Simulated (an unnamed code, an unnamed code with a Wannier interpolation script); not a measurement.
# Ge3N4 (Fd-3m): what limits a Wannier interpolation of GW, part 2 of 2

Aim: vary the Wannier model and the GW settings for Ge3N4 (Fd-3m) and see what the interpolated bands lose.

unnamed code; maximally localised Wannier functions, LDA, plane waves, PAW. Known limits of the many-body steps: not at the basis limit; no spin-orbit coupling; coarse k mesh.

So far. Step 3 (Wannier model on 4×4×4): Near the gap the model misses directly solved bands by 2.0 meV r.m.s. and by 15 meV at most in the window tested. This tests the starting bands, not the corrections carried with them.

### Step 5. G0W0: 4×4×4 mesh, 598 empty bands, screening to 150 eV

G0W0 replaces the xc potential by the self-energy, built once from these orbitals. Only a window of levels is corrected, while the sums run over the empty bands that the input names.

This step: G0W0 on LDA, plane waves, PAW.

input.yaml

```yaml
crystal:
  lattice:
    - [0.0, 4.15455, 4.15455]
    - [4.15455, 0.0, 4.15455]
    - [4.15455, 4.15455, 0.0]
  atoms:
    - { symbol: Ge, position: [0.625, 0.625, 0.625] }
    - { symbol: Ge, position: [0.125, 0.625, 0.625] }
    - { symbol: Ge, position: [0.625, 0.625, 0.125] }
    - { symbol: Ge, position: [0.625, 0.125, 0.625] }
    - { symbol: Ge, position: [0.0, 0.0, 0.0] }
    - { symbol: Ge, position: [0.25, 0.25, 0.25] }
    - { symbol: "N", position: [0.3832, 0.3832, 0.3832] }
    - { symbol: "N", position: [0.3996, 0.8668, 0.8668] }
    - { symbol: "N", position: [0.3832, 0.3832, 0.8504] }
    - { symbol: "N", position: [0.8668, 0.3996, 0.8668] }
    - { symbol: "N", position: [0.8504, 0.3832, 0.3832] }
    - { symbol: "N", position: [0.8668, 0.8668, 0.8668] }
    - { symbol: "N", position: [0.3832, 0.8504, 0.3832] }
    - { symbol: "N", position: [0.8668, 0.8668, 0.3996] }
kpoints:
  mp_grid: { grid: [4, 4, 4] }
hamiltonian:
  xc: lda
scf:
  occupations: { method: fixed }
gw:
  n_empty_bands: 598
  ecut_chi: 150.0
  qp_bands: [v24, c5]
  screening: { model: contour_deformation }
```

The run is started by

```bash
> dft run input.yaml --threads 3 --pin off --max-ram 92160MiB --backend cuda --events-out ev --progress --plain --runs-dir out --devices 1 --max-vram 13GiB  # rebuilt from the run's record
```

Numbers of over 12 decimals in the logs are rounded to 6 here.

The log of the run:

```text
GPUs: using 1 of 1 available (devices: 1).
[...]
GPU FFT provider: cuFFT
GPU libraries: cuBLAS 13.8.2, cuFFT 12.4.0, cuSOLVER 12.3.4
Crystal: 14 atoms, lattice volume = 143.417 Å³
Basis set: ecut = 420 eV, 2741 PW (Γ)
Bands: 76, of which v1, the nominal top of the filled ones, is band 62 counted from 1 (61 counted from 0)
Symmetry: 48 space group operations
[...]
k-points: 8 of 64
[...]
0    46      7.1684   -21.2213     3.5411   -17.2197  0.7483     6.7048     6.7079  root
[...]
7    64     16.1736   -12.8897    -5.0524   -19.0364  0.7748    17.2840    17.2677  root
     7    65     16.7007   -13.1411    -5.0270   -19.2847  0.7833    17.8328    17.8173  root
     7    66     16.7007   -13.1411    -5.0270   -19.2847  0.7833    17.8328    17.8173  root
     7    67     16.7498   -11.9802    -5.1377   -18.1640  0.7777    17.8115    17.7960  root
[key lines of the parts left out:]
SCF converged after 7 iterations
Free energy (F): -28286.744913 eV
Fermi energy:    11.232039 eV
```

The job ended after 58 s (1 × NVIDIA H100 80GB HBM3 (shared by 6 runs) with 3 threads of AMD EPYC 7R13 (Zen 3), shared host; peak memory 1.9 GiB).

The G0W0 gap on the mesh is 2.963 eV.

### Step 6. G0W0: 2×2×2 mesh, 598 empty bands, screening to 150 eV

Changes to input.yaml since step 5:

```diff
@@ -21,3 +21,3 @@
 kpoints:
-  mp_grid: { grid: [4, 4, 4] }
+  mp_grid: { grid: [2, 2, 2] }
 hamiltonian:
```

The log of the run:

```text
GPUs: using 1 of 1 available (devices: 1).
[...]
GPU FFT provider: cuFFT
GPU libraries: cuBLAS 13.8.2, cuFFT 12.4.0, cuSOLVER 12.3.4
Crystal: 14 atoms, lattice volume = 143.417 Å³
Basis set: ecut = 420 eV, 2741 PW (Γ)
Bands: 76, of which v1, the nominal top of the filled ones, is band 62 counted from 1 (61 counted from 0)
Symmetry: 48 space group operations
[...]
k-points: 3 of 8
[...]
0    46      7.2058   -21.3778     3.7430   -17.2077  0.7420     6.7765     6.7787  root
[...]
2    64     15.8609   -12.5354    -4.9831   -18.4657  0.7738    16.8183    16.8081  root
     2    65     16.5941   -12.4601    -4.9287   -18.3641  0.7777    17.5852    17.5694  root
     2    66     16.5941   -12.4601    -4.9287   -18.3641  0.7777    17.5852    17.5694  root
     2    67     16.9965   -11.8080    -5.5249   -18.3102  0.7734    17.9909    17.9739  root
[key lines of the parts left out:]
SCF converged after 7 iterations
Free energy (F): -28285.920910 eV
Fermi energy:    11.291980 eV
```

The job ended after 10 s (1 × NVIDIA H100 80GB HBM3 (shared by 6 runs) with 3 threads; peak memory 1.4 GiB).

The G0W0 gap on the mesh is 2.836 eV.

### Step 7. G0W0: 4×4×4 mesh, 278 empty bands, screening to 90 eV, plasmon pole

Changes to input.yaml since step 6:

```diff
@@ -21,3 +21,3 @@
 kpoints:
-  mp_grid: { grid: [2, 2, 2] }
+  mp_grid: { grid: [4, 4, 4] }
 hamiltonian:
@@ -27,5 +27,5 @@
 gw:
-  n_empty_bands: 598
-  ecut_chi: 150.0
+  n_empty_bands: 278
+  ecut_chi: 90
   qp_bands: [v24, c5]
-  screening: { model: contour_deformation }
+  screening: { model: godby_needs }
```

The log of the run:

```text
GPUs: using 1 of 1 available (devices: 1).
[...]
GPU FFT provider: cuFFT
GPU libraries: cuBLAS 13.8.2, cuFFT 12.4.0, cuSOLVER 12.3.4
Crystal: 14 atoms, lattice volume = 143.417 Å³
Basis set: ecut = 420 eV, 2741 PW (Γ)
Bands: 76, of which v1, the nominal top of the filled ones, is band 62 counted from 1 (61 counted from 0)
Symmetry: 48 space group operations
[...]
k-points: 8 of 64
[...]
3    45      5.7317   -21.3826     4.5896   -16.2916  0.7761     5.2314     5.2303  root ?
[...]
7    64     16.1736   -12.8897    -4.6051   -19.0364  0.8045    17.7266    17.7151  root
     7    65     16.7007   -13.1411    -4.5780   -19.2847  0.8098    18.2764    18.2663  root
     7    66     16.7007   -13.1411    -4.5780   -19.2847  0.8098    18.2764    18.2663  root
     7    67     16.7498   -11.9802    -4.7213   -18.1640  0.8079    18.2234    18.2125  root
[key lines of the parts left out:]
SCF converged after 7 iterations
Free energy (F): -28286.744913 eV
Fermi energy:    11.232039 eV
```

Run time: 52 s. Hardware: 1 × NVIDIA H100 80GB HBM3 (shared by 6 runs) with 3 threads; peak memory 1.9 GiB; 1.7 min of CPU time.

The G0W0 gap on the mesh is 2.860 eV.

### Step 8. Interpolated results

Times are wall times on 1 × NVIDIA H100 80GB HBM3 (shared by 6 runs) with 3 threads of AMD EPYC 7R13 (Zen 3), shared host, good to a factor of about two.

```
GW mesh  empty bands  cutoff (eV)            frequency  gap on mesh (eV)  gap over zone (eV)  direct gap (eV)  valence width (eV)  GW time
  4×4×4          598          150  contour deformation             2.963               2.957            2.995              10.844     58 s
  2×2×2          598          150  contour deformation             2.836               2.866            2.894              10.844     10 s
  4×4×4          278           90         plasmon pole             2.860               2.851            2.903              11.127     52 s
```

### Step 9. Summary of results

```json
{"4×4×4 mesh, 598 empty bands, screening to 150 eV": "2.96 eV", "2×2×2 mesh, 598 empty bands, screening to 150 eV": "2.87 eV", "4×4×4 mesh, 278 empty bands, screening to 90 eV, plasmon pole": "2.85 eV"}
```

The largest change, −0.11 eV in the gap over the zone, comes with 4×4×4 mesh, 278 empty bands, screening to 90 eV, plasmon pole. The first run is a reference, not a converged one, and where a row moves several settings no single cause can be named. Rows on another GW mesh add that mesh's corrections to the bands of the one model. Coarser Wannier mesh (4×4×4): the miss near the gap goes from under 1 (the model on 8×8×8) to 2 meV and the total spread from 74.1 to 69.7 Å². With 2×2×2 mesh, 598 empty bands, screening to 150 eV the gap over the zone moves by −0.09 eV and that on the mesh by −0.13 eV. With 4×4×4 mesh, 278 empty bands, screening to 90 eV, plasmon pole the gap over the zone moves by −0.11 eV and that on the mesh by −0.10 eV. Gaps over the zone and on the mesh differ where an edge lies off the mesh, or where a GW run starts from another density: the starting gap over the zone is 1.890 eV, on the GW meshes it is 1.895 eV and 1.855 eV. The many-body steps are scalar-relativistic: spin-orbit coupling is not in them.

[Paths, hosts, dates, memory and timing lines, banners, echoed tables and standing remarks are left out of the program output.]

[Logs are printed without paths, hosts, clocks, repeated set-up lines and the standing remarks that a program may print on its own settings, such as how far it seeks lower states.]

[Runs of the session that timed out or met a known fault of the program may be left out.]

[Hosts, paths, dates, database ids (printed as entryN), source tags and the programs' standing remarks are cut or masked in the printed files.]
